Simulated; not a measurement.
**The substitutional impurity Ni_Si in SiO2 (P3_121) at charge −2**

How does the lattice of SiO2 (P3_121) respond to Ni_Si at charge −2, and which states lie at the filling edge? The model is a cell of 72 host atoms with 1 Si taken out and 1 Ni put in.

Calculated with an electronic-structure code; plane-wave PAW DFT, r2SCAN; relaxation and single points of a defect supercell at fixed charge in a uniform background.

## 1. The structure

The cell holds 72 atoms: 23 Si, 48 O and 1 Ni. Cell: a = 9.842 Å, b = 9.842 Å, c = 10.833 Å, α = 90.0°, β = 90.0°, γ = 120.0°. It derives from SiO2 (space group P3_121). Nearest the centre at fractional (0.266, 0.266, 0.500): Ni10 at 0.00 Å, O9 at 1.61 Å, O14 at 1.61 Å, O16 at 1.62 Å, O4 at 1.62 Å, Si30 at 3.06 Å, Si38 at 3.06 Å, Si12 at 3.06 Å. The cell carries charge −2.

Known beforehand: the electronic dielectric constant, (2.49, 2.49, 2.52), and the static one, (4.64, 4.64, 4.86), computed on the host (DFPT, PBEsol, on the r2SCAN cell), and a cell off the functional's own equilibrium shifts the ionic part.

The cell's shortest repeat is 9.8 Å.

Spin is on, and the cell's moment is fixed at 2 μB.

## 2. Relaxing the atoms, r2SCAN

Each atom starts 0.05 Å or so off its site in a random direction: a symmetric start keeps its symmetry, and would miss off-centre moves and Jahn–Teller distortions. Forces are taken at one point at (¼, ¼, ¼). The cell holds 2 electrons more than the neutral one, with a uniform background that keeps it neutral on the whole. The moment is locked at 2 μB to get this spin state; other moments, where tried, are runs of their own.

Contents of qm2_M2.relax/input.yaml:

```yaml
crystal:
  lattice:
    - [9.84220413, 0.0, 0.0]
    - [-4.92110207, 8.52359881, 0.0]
    - [0.0, 0.0, 10.83306953]
  atoms:
    - { symbol: Si, position: [0.26551436, 0.26551436, 0.0] }
    - { symbol: Si, position: [0.0, 0.23448564, 0.33333333] }
    - { symbol: Si, position: [0.23448564, 0.0, 0.16666667] }
    - { symbol: O, position: [0.13451903, 0.2066065, 0.39229212] }
    - { symbol: O, position: [0.2933935, 0.42791253, 0.05895878] }
    - { symbol: O, position: [0.07208747, 0.36548097, 0.22562545] }
    - { symbol: O, position: [0.2066065, 0.13451903, 0.10770788] }
    - { symbol: O, position: [0.36548097, 0.07208747, 0.27437455] }
    - { symbol: O, position: [0.42791253, 0.2933935, 0.44104122] }
    - { symbol: Ni, position: [0.26551436, 0.26551436, 0.5], spin: 2.0 }
    - { symbol: Si, position: [0.0, 0.23448564, 0.83333333] }
    - { symbol: Si, position: [0.23448564, 0.0, 0.66666667] }
    - { symbol: O, position: [0.13451903, 0.2066065, 0.89229212] }
    - { symbol: O, position: [0.2933935, 0.42791253, 0.55895878] }
    - { symbol: O, position: [0.07208747, 0.36548097, 0.72562545] }
    - { symbol: O, position: [0.2066065, 0.13451903, 0.60770788] }
    - { symbol: O, position: [0.36548097, 0.07208747, 0.77437455] }
    - { symbol: O, position: [0.42791253, 0.2933935, 0.94104122] }
    - { symbol: Si, position: [0.26551436, 0.76551436, 0.0] }
    - { symbol: Si, position: [0.0, 0.73448564, 0.33333333] }
    - { symbol: Si, position: [0.23448564, 0.5, 0.16666667] }
    - { symbol: O, position: [0.13451903, 0.7066065, 0.39229212] }
    - { symbol: O, position: [0.2933935, 0.92791253, 0.05895878] }
    - { symbol: O, position: [0.07208747, 0.86548097, 0.22562545] }
    - { symbol: O, position: [0.2066065, 0.63451903, 0.10770788] }
    - { symbol: O, position: [0.36548097, 0.57208747, 0.27437455] }
    - { symbol: O, position: [0.42791253, 0.7933935, 0.44104122] }
    - { symbol: Si, position: [0.26551436, 0.76551436, 0.5] }
    - { symbol: Si, position: [0.0, 0.73448564, 0.83333333] }
    - { symbol: Si, position: [0.23448564, 0.5, 0.66666667] }
    - { symbol: O, position: [0.13451903, 0.7066065, 0.89229212] }
    - { symbol: O, position: [0.2933935, 0.92791253, 0.55895878] }
    - { symbol: O, position: [0.07208747, 0.86548097, 0.72562545] }
    - { symbol: O, position: [0.2066065, 0.63451903, 0.60770788] }
    - { symbol: O, position: [0.36548097, 0.57208747, 0.77437455] }
    - { symbol: O, position: [0.42791253, 0.7933935, 0.94104122] }
    - { symbol: Si, position: [0.76551436, 0.26551436, 0.0] }
    - { symbol: Si, position: [0.5, 0.23448564, 0.33333333] }
    - { symbol: Si, position: [0.73448564, 0.0, 0.16666667] }
    - { symbol: O, position: [0.63451903, 0.2066065, 0.39229212] }
    - { symbol: O, position: [0.7933935, 0.42791253, 0.05895878] }
    - { symbol: O, position: [0.57208747, 0.36548097, 0.22562545] }
    - { symbol: O, position: [0.7066065, 0.13451903, 0.10770788] }
    - { symbol: O, position: [0.86548097, 0.07208747, 0.27437455] }
    - { symbol: O, position: [0.92791253, 0.2933935, 0.44104122] }
    - { symbol: Si, position: [0.76551436, 0.26551436, 0.5] }
    - { symbol: Si, position: [0.5, 0.23448564, 0.83333333] }
    - { symbol: Si, position: [0.73448564, 0.0, 0.66666667] }
    - { symbol: O, position: [0.63451903, 0.2066065, 0.89229212] }
    - { symbol: O, position: [0.7933935, 0.42791253, 0.55895878] }
    - { symbol: O, position: [0.57208747, 0.36548097, 0.72562545] }
    - { symbol: O, position: [0.7066065, 0.13451903, 0.60770788] }
    - { symbol: O, position: [0.86548097, 0.07208747, 0.77437455] }
    - { symbol: O, position: [0.92791253, 0.2933935, 0.94104122] }
    - { symbol: Si, position: [0.76551436, 0.76551436, 0.0] }
    - { symbol: Si, position: [0.5, 0.73448564, 0.33333333] }
    - { symbol: Si, position: [0.73448564, 0.5, 0.16666667] }
    - { symbol: O, position: [0.63451903, 0.7066065, 0.39229212] }
    - { symbol: O, position: [0.7933935, 0.92791253, 0.05895878] }
    - { symbol: O, position: [0.57208747, 0.86548097, 0.22562545] }
    - { symbol: O, position: [0.7066065, 0.63451903, 0.10770788] }
    - { symbol: O, position: [0.86548097, 0.57208747, 0.27437455] }
    - { symbol: O, position: [0.92791253, 0.7933935, 0.44104122] }
    - { symbol: Si, position: [0.76551436, 0.76551436, 0.5] }
    - { symbol: Si, position: [0.5, 0.73448564, 0.83333333] }
    - { symbol: Si, position: [0.73448564, 0.5, 0.66666667] }
    - { symbol: O, position: [0.63451903, 0.7066065, 0.89229212] }
    - { symbol: O, position: [0.7933935, 0.92791253, 0.55895878] }
    - { symbol: O, position: [0.57208747, 0.86548097, 0.72562545] }
    - { symbol: O, position: [0.7066065, 0.63451903, 0.60770788] }
    - { symbol: O, position: [0.86548097, 0.57208747, 0.77437455] }
    - { symbol: O, position: [0.92791253, 0.7933935, 0.94104122] }
  host:
    repeats: [2, 2, 2]
    atoms:
      - { symbol: Si, position: [0.53102872, 0.53102872, 0.0] }
      - { symbol: Si, position: [0.0, 0.46897128, 0.66666667] }
      # ... 7 more atoms of the perfect host
total_charge: -2
basis:
  ecutwfc: 500
  xc_grid: 2
hamiltonian:
  xc: r2scan
  pseudopotentials: { kind: paw, paw: { folder: soft_1 } }
kpoints:
  mp_grid: { grid: [1, 1, 1], shift: [0.25, 0.25, 0.25] }
magnetization:
  spin_polarized: true
  initial_magnetization: 2
  spin_locking: { lock_magnetization: hard }
scf:
  occupations: { method: fixed }
  max_iter: 80
output:
  forces: true
  charged_corrections:
    epsilon: [2.49, 2.49, 2.52]
    static_epsilon: [4.64, 4.64, 4.86]
    defect_position: [0.265514, 0.265514, 0.5]
relax:
  f_tol: 0.02
  max_steps: 80
  random_displacement: { amplitude: 0.05, seed: 3704 }
checkpoint:
  write: "../qm2_M2.relax.run"
  compress: false
  write_wavefunctions: true
  write_every: 100000
```

On the command line:

```sh
$ dft run input.yaml --threads 4 --pin off --max-ram 15073MiB --backend cpu --events-out ev --progress --plain --runs-dir out
```

Numbers of over 12 decimals in the logs are rounded to 6 here.

Log:

```text
[... repeated set-up lines and file paths are left out, and long positions are rounded to six places ...]
Warning: This run holds its total moment fixed (magnetization.spin_locking.lock_magnetization: hard) and mixes its density by anderson or broyden (scf.mixing.algorithm, typed or taken by auto). [...]
Engine: dft, aarch64-unknown-linux-gnu
Pseudopotentials: kind: paw
Pseudopotential: Si, paw, valence charge 4, recommended cutoff 500 eV (meta_gga), soft_1/Si.paw
Pseudopotential: O, paw, valence charge 6, recommended cutoff 500 eV (meta_gga), soft_1/O.paw
Pseudopotential: Ni, paw, valence charge 18, recommended cutoff 500 eV (meta_gga), soft_1/Ni.paw
Functional definition: r2SCAN
  parameter k0 = 0.174
  parameter k1 = 0.065
  parameter a1 = 4.9479
  exchange = r2scan_x(k0 = k0, k1 = k1, a1 = a1)
  correlation = r2scan_c
Crystal: 72 atoms, lattice volume = 908.797 Å³
Basis set: ecut = 500 eV, 23025 PW (Γ), exchange–correlation on 144×144×160 points (8 copies of the dense FFT grid, shifted against one another)
Bands: 273, of which v1, the nominal top of the filled ones, is band 200 counted from 1 (199 counted from 0)
Symmetry: 1 space group operations
k-points: 1
Non-local potential: Si, projectors of the file, l = 0: 2, l = 1: 2, l = 2: 1
Non-local potential: O, projectors of the file, l = 0: 2, l = 1: 2, l = 2: 1
Non-local potential: Ni, projectors of the file, l = 0: 3, l = 1: 2, l = 2: 3, l = 3: 1
PAW form: soft (Blöchl's): semilocal exchange-correlation on the pseudo side does not see the compensation charge
PAW frozen core: Si, regenerated for the run's functional (the file was generated under x = pbe(κ = 0.804, μ = 0.219515), c = pbe(β = 0.066725))
PAW frozen core: O, regenerated for the run's functional (the file was generated under x = pbe(κ = 0.804, μ = 0.219515), c = pbe(β = 0.066725))
PAW frozen core: Ni, regenerated for the run's functional (the file was generated under x = pbe(κ = 0.804, μ = 0.219515), c = pbe(β = 0.066725))
PAW one-centre angular grid: Si, 302 points (default); XC on 160 Gauss nodes
PAW one-centre angular grid: O, 302 points (default); XC on 160 Gauss nodes
PAW one-centre angular grid: Ni, 590 points (default); XC on 160 Gauss nodes
Initial density: superposition of atomic densities (chi_scale 0.1, normalization cell, long waves kept (reshape's long-wave potential 0.46 eV rms))
Starting moments: Σ|m| = 2 μB on 1 of 72 sites
Initial wavefunctions: pseudopotential atomic-orbital guess
Functional: x = r2scan, c = r2scan; τ floored in thin density (d = 2e-4 eV/Å³)
SCF iter   1: F=—  HF=-47943.194678 eV  |F-HF|=—  |Δ(HF+E_count)|=         —  Δρ=1.04e-1 (↑6.55e-2 ↓1.04e-1)  dr2=2.68e2  dr2_τ=3.86e0  dr2_m=8.26e0  M=2.000 μB ∫|m|=2.114 μB  β_m=1.20  ethr=3.10e-3  ⟨swp⟩=5.0  Hψ=1978  notcnv=0  defer=138
preconditioner: auto → Resta (q_TF=auto, 2.380 Å⁻¹)  ε∞=2.7  [insulator: Δε(μ)=0.064 eV  Ē_g=18.926 eV  n_scr=212 (ndim 8)  ℏωp=24.4 eV  f_vac=0.007  ε∞_Penn≈2.7]
spin=Collinear: Resta preconditioning applied to the charge; magnetization (m = ρ↑ − ρ↓) channel mixes plain (no charge-response kernel on spin).
SCF iter   2: F=—  HF=-47899.010552 eV  |F-HF|=—  |Δ(HF+E_count)|=    4.42e1  Δρ=5.84e-2 (↑3.60e-2 ↓5.84e-2)  dr2=3.98e1  dr2_τ=5.01e-1  dr2_m=9.15e0  M=2.000 μB ∫|m|=2.574 μB  β_m=1.20  ethr=3.10e-3  ⟨swp⟩=5.0  Hψ=1204  notcnv=0  defer=140  κ⁻¹=1.0e0(r=1)
SCF iter   3: F=—  HF=-47897.613854 eV  |F-HF|=—  |Δ(HF+E_count)|=    1.40e0  Δρ=2.19e-2 (↑2.19e-2 ↓2.19e-2)  dr2=1.43e1  dr2_τ=1.67e-1  dr2_m=4.53e-1  M=2.000 μB ∫|m|=2.164 μB  β_m=1.20  ethr=3.10e-3  ⟨swp⟩=4.0  Hψ=981  notcnv=0  defer=142  κ⁻¹=9.1e-2(r=2)
SCF iter   4: F=—  HF=-47898.933796 eV  |F-HF|=—  |Δ(HF+E_count)|=    1.32e0  Δρ=2.59e-2 (↑1.33e-2 ↓2.59e-2)  dr2=6.64e0  dr2_τ=7.90e-2  dr2_m=1.00e0  M=2.000 μB ∫|m|=3.700 μB  β_m=1.20  ethr=3.10e-3  ⟨swp⟩=3.5  Hψ=981  notcnv=0  defer=139  κ⁻¹=1.5e-2(r=3)
SCF iter   5: F=—  HF=-47899.577142 eV  |F-HF|=—  |Δ(HF+E_count)|=   6.43e-1  Δρ=2.21e-2 (↑9.83e-3 ↓2.21e-2)  dr2=5.45e0  dr2_τ=4.44e-2  dr2_m=1.02e0  M=2.000 μB ∫|m|=2.214 μB  β_m=1.20  ethr=1.66e-3  ⟨swp⟩=3.0  Hψ=970  notcnv=0  defer=141  κ⁻¹=8.6e-3(r=4)
SCF iter   6: F=—  HF=-47899.788778 eV  |F-HF|=—  |Δ(HF+E_count)|=   2.12e-1  Δρ=7.09e-3 (↑5.33e-3 ↓7.09e-3)  dr2=6.99e-1  dr2_τ=1.41e-2  dr2_m=5.99e-2  M=2.000 μB ∫|m|=2.666 μB  β_m=1.20  ethr=1.36e-3  ⟨swp⟩=2.5  Hψ=774  notcnv=0  defer=141  κ⁻¹=9.7e-4(r=5)
SCF iter   7: F=—  HF=-47900.092183 eV  |F-HF|=—  |Δ(HF+E_count)|=   3.03e-1  Δρ=1.50e-2 (↑1.92e-3 ↓1.50e-2)  dr2=2.37e0  dr2_τ=7.49e-3  dr2_m=4.49e-1  M=2.000 μB ∫|m|=3.786 μB  β_m=1.20  ethr=1.75e-4  ⟨swp⟩=3.5  Hψ=973  notcnv=0  defer=142  κ⁻¹=5.6e-4(r=6)
SCF iter   8: F=—  HF=-47900.011274 eV  |F-HF|=—  |Δ(HF+E_count)|=   8.09e-2  Δρ=5.48e-3 (↑8.79e-4 ↓5.48e-3)  dr2=3.59e-1  dr2_τ=1.12e-3  dr2_m=5.69e-2  M=2.000 μB ∫|m|=3.394 μB  β_m=1.20  ethr=1.75e-4  ⟨swp⟩=2.5  Hψ=623  notcnv=0  defer=142  κ⁻¹=8.6e-5(r=7)
SCF iter   9: F=—  HF=-47900.015046 eV  |F-HF|=—  |Δ(HF+E_count)|=   3.77e-3  Δρ=4.89e-3 (↑6.66e-4 ↓4.89e-3)  dr2=2.25e-1  dr2_τ=9.39e-4  dr2_m=4.97e-2  M=2.000 μB ∫|m|=2.801 μB  β_m=1.20  ethr=8.98e-5  ⟨swp⟩=2.0  Hψ=567  notcnv=0  defer=142  κ⁻¹=4.3e-5(r=8)
[...]
relax step  13: F+E_penalty+E_count = -47910.59028277 eV  Δ(F+E_penalty+E_count) = -4.341e-4 eV  max|allowed force component| = 1.832e-2 eV/Å  Δτ_max = 0.0122 Å  (17 SCF iters, accepted)
NSCF: frozen V_eff on 1 k-points
the band table was solved once a step of the walk had ended and its energy, with any forces and stress, was formed, with the checks that follow a solve (2886 applications of the Hamiltonian). They found nothing against the state; [...]
iter 1 solved again at ethr=4.01e-12 eV; its pass at ethr=3.10e-3 eV (dr2=1.60e-8 eV) is discarded
SCF iter   1: F=—  HF=-47910.590283 eV  |F-HF|=—  |Δ(HF+E_count)|=         —  Δρ=1.79e-6 (↑1.19e-6 ↓1.79e-6)  dr2=1.60e-8  dr2_τ=2.99e-10  dr2_m=9.10e-10  M=2.000 μB ∫|m|=2.070 μB  β_m=1.20  ethr=4.01e-12  ⟨swp⟩=3.0  Hψ=1913  notcnv=0
SCF iter   2: F=-47910.590283 eV  HF=-47910.590283 eV  |F-HF|=7.65e-8  |Δ(HF+E_count)|=   4.32e-8  Δρ=1.71e-6 (↑1.11e-6 ↓1.71e-6)  dr2=1.35e-8  dr2_τ=2.41e-10  dr2_m=8.35e-10  M=2.000 μB ∫|m|=2.070 μB  ethr=4.01e-12  ⟨swp⟩=3.0  Hψ=1354  notcnv=0
SCF 14 converged in 2 iterations: F = -47910.590283 eV  dr2 = 1.35e-8
NSCF: frozen V_eff on 1 k-points
the band table was solved once a step of the walk had ended and its energy, with any forces and stress, was formed, with the checks that follow a solve (1887 applications of the Hamiltonian). They found nothing against the state; [...]
SCF converged after 2 iterations
Stability not checked: this state was not tested for a lower state beside it, because the mixer in use, unlike msr1, does not test its closes by its own steps (another_mixer; see scf.mixing.algorithm and scf.lower_state_search)
Magnetization: 2.0000 μB (201.0000 up, 199.0000 down)
Absolute magnetization: 2.0653 μB (∫|ρ↑−ρ↓|, with the PAW one-centre terms)
Spin contamination: 0.0030 ħ² per cell (⟨S²⟩ above its minimum at these occupations)
Per-site moments (μB) at R_I (Å): [(3.4669905811916295e-7, 0.663918), (0.00164685, 0.644463), (-1.0264164690998261e-5, 0.661563), [... 69 left out ...]
Free energy (F): -47910.590283 eV
Harris-Foulkes:  -47910.590283 eV  (|F-HF|=7.65e-8)
Internal energy: -47910.590283 eV  (E = F + TS)
E sigma→0 (E₀):  -47910.590283 eV
Fermi energy:    5.829061 (↑ 5.079065, ↓ 5.829061) eV
--- Per-component energies (eV) ---
  E_band       = -2403.842077
  E_kinetic    = 9704.341849
  E_local      = -28634.569290  (includes V_loc(G=0)·N_el)
  E_nonlocal   = 2868.966913
  E_hartree    = 11253.399964
  E_xc         = -4791.695474
  E_vxc        = -6351.036051  (∫ρ·V_xc dr)
  E_paw        = -21556.281355  (= ΣΔE_a)
  E_vpaw       = -2896.394666  (= ΣTr[D̂ρ^β])
  E_aug_tail   = 0.014102  (compensation charges beyond the density's cutoff)
  E_vtau       = 398.034730  (kinetic-family band-sum trace: ∫τ·v_τ [+ j·A + Jᵃ·Aᵃ] dr)
  E_ewald      = -16751.175790
  E_core_change = -3.591203  (= ΣΔE_core)
  E_smearing   = -0.000000  (= −TS)
  E_closure    = -0.000000  (closes the sum)
  E_deformation_potential = -23.800916  (in the stress; not in F)
  Σ components = -47910.590283   (vs F -47910.590283, Δ=0.00e0)
--- Forces (eV/Å), atoms counted from 1 ---
  atom   1  Si     0.00321638     0.00492525     0.00624591
  atom   2  Si     0.00883690     0.00010157     0.01221840
  [... 1 atom left out ...]
  atom   4  O      0.00794504     0.00777783     0.01301886
  [... 4 atoms left out ...]
  atom   9  O     -0.00149444    -0.00143333    -0.00207916
  atom  10  Ni    -0.00874734     0.00690303    -0.01689782
  [... 1 atom left out ...]
  atom  12  Si    -0.00449834    -0.00838754    -0.00376714
  [... 1 atom left out ...]
  atom  14  O     -0.00379852    -0.00606203     0.00413247
  [... 1 atom left out ...]
  atom  16  O     -0.00403824     0.00112741     0.00140470
  [... 13 atoms left out ...]
  atom  30  Si     0.01085744    -0.00582792    -0.01830542
  [... 1 atom left out ...]
  atom  32  O     -0.00043620     0.00542048    -0.00053092
  [... 5 atoms left out ...]
  atom  38  Si    -0.00196335    -0.00911633    -0.00433235
  [... 34 atoms left out ...]
  max |Σ_I F_I| component: 2.02e-3 eV/Å
--- Charged-cell corrections in eV (Makov–Payne, q = -2.000 e, ε = [4.640, 4.640, 4.860]) ---
  F (periodic)     = -47910.590283  (uncorrected; the corrections below are reported, never added to it)
  E_corr1          = +1.791898  (monopole, q²α_M/2ε̄L, of the cell on which ε is isotropic)
  F Makov-Payne    = -47908.798385  (F + E_corr1; no measured alignment; for a localised charge, not one spread in a band: unchecked)
  no potential alignment in this run, which stands beside a crystal: run the host's input off dft write-host-input, and read the two finished runs by dft place-levels (neither reads a slab, a wire or a sheet, whose cell leaves a vacuum)
--- Band table (eV) ---
  k-point 0 ↑: bands = ["-102.4952", "-61.5897", "-61.3243", "-61.2078", [... 265 left out ...] "14.9530", "15.0300", "15.0807", "15.1280"]
  k-point 0 ↓: bands = ["-99.3461", "-58.4304", "-58.3839", "-58.3225", [... 265 left out ...] "14.9594", "15.0438", "15.0940", "15.1392"]
--- Relaxed structure (13 steps of the walk, 10 accepted, 0 SCFs on fresh bases) ---
  F+E_penalty+E_count = -47910.59028277 eV   max|allowed force component| = 1.832e-2 eV/Å
  atoms:
    - { symbol: Si, position: [0.270747, 0.270746, -3.768227525486081e-5] }
    - { symbol: Si, position: [0.006948, 0.220657, 0.326966] }
    [... 1 atom left out ...]
    - { symbol: O, position: [0.140996, 0.185373, 0.359142] }
    [... 4 atoms left out ...]
    - { symbol: O, position: [0.472268, 0.302373, 0.455294] }
    - { symbol: Ni, position: [0.278644, 0.291113, 0.496625] }
    [... 1 atom left out ...]
    - { symbol: Si, position: [0.225614, 0.012715, 0.668176] }
    [... 1 atom left out ...]
    - { symbol: O, position: [0.327842, 0.490506, 0.561089] }
    [... 1 atom left out ...]
    - { symbol: O, position: [0.191881, 0.146204, 0.631843] }
    [... 13 atoms left out ...]
    - { symbol: Si, position: [0.240315, 0.521063, 0.667931] }
    [... 1 atom left out ...]
    - { symbol: O, position: [0.284572, 0.942696, 0.555687] }
    [... 5 atoms left out ...]
    - { symbol: Si, position: [0.513457, 0.235302, 0.340100] }
    [... 34 atoms left out ...]
```

Run time: 17 min. Hardware: 4 threads of Arm Neoverse V1, shared host; peak memory 3.7 GiB.

The steps of the relaxation:

```tsv
step	energy less that of the first step (eV)	largest force component (eV/Å)
1	0.0000	9.3178
2	-5.5399	5.6684
3	-8.6754	5.2135
4	-10.1906	1.5820
5	-10.4672	0.6600
6	-10.4342	0.8340
7	-10.5314	0.0769
8	-10.5369	0.0734
9	-10.5279	0.2029
10	-10.5504	0.1785
11	-10.5529	0.0389
12	-10.5523	0.0943
13	-10.5534	0.0183
```

Relaxation steps 6, 9, 12 were tried and not accepted.

The atoms that moved most (Å, from the sites as typed, ahead of the random displacement, the mean shift of all atoms taken out):

```tsv
atom	dx	dy	dz	length
O14	0.031	0.529	0.019	0.530
O4	0.168	-0.185	-0.363	0.441
O9	0.392	0.072	0.151	0.426
O16	-0.203	0.095	0.258	0.341
O35	-0.211	0.096	0.188	0.299
O34	-0.161	0.194	0.161	0.299
O40	0.243	-0.022	-0.170	0.297
O45	0.201	-0.096	0.011	0.223
```

The largest force component ends at 0.0183 eV/Å, within the tolerance of 0.02 eV/Å. The energy fell by 10.55 eV, counted from the randomly displaced start.

Neighbours of Ni10 at the end:

```tsv
atom	distance (Å)
O14	1.903
O9	1.906
O16	1.921
O4	1.930
Si2	3.026
Si30	3.092
Si38	3.129
Si12	3.131
```

[end of part 1 of 2]

[Logs are printed without paths, hosts, clocks, repeated set-up lines and the standing remarks that a program may print on its own settings, such as how far it seeks lower states.]

[Hosts, paths, dates, database ids (printed as entryN), source tags and the programs' standing remarks are cut or masked in the printed files.]

[A defect's name tells the site on which it was built; relaxed atoms can leave that site.]

[For some hosts the program warned that the k-mesh of the response run may be too coarse for force constants and the static dielectric constant; such warnings are not shown here.]
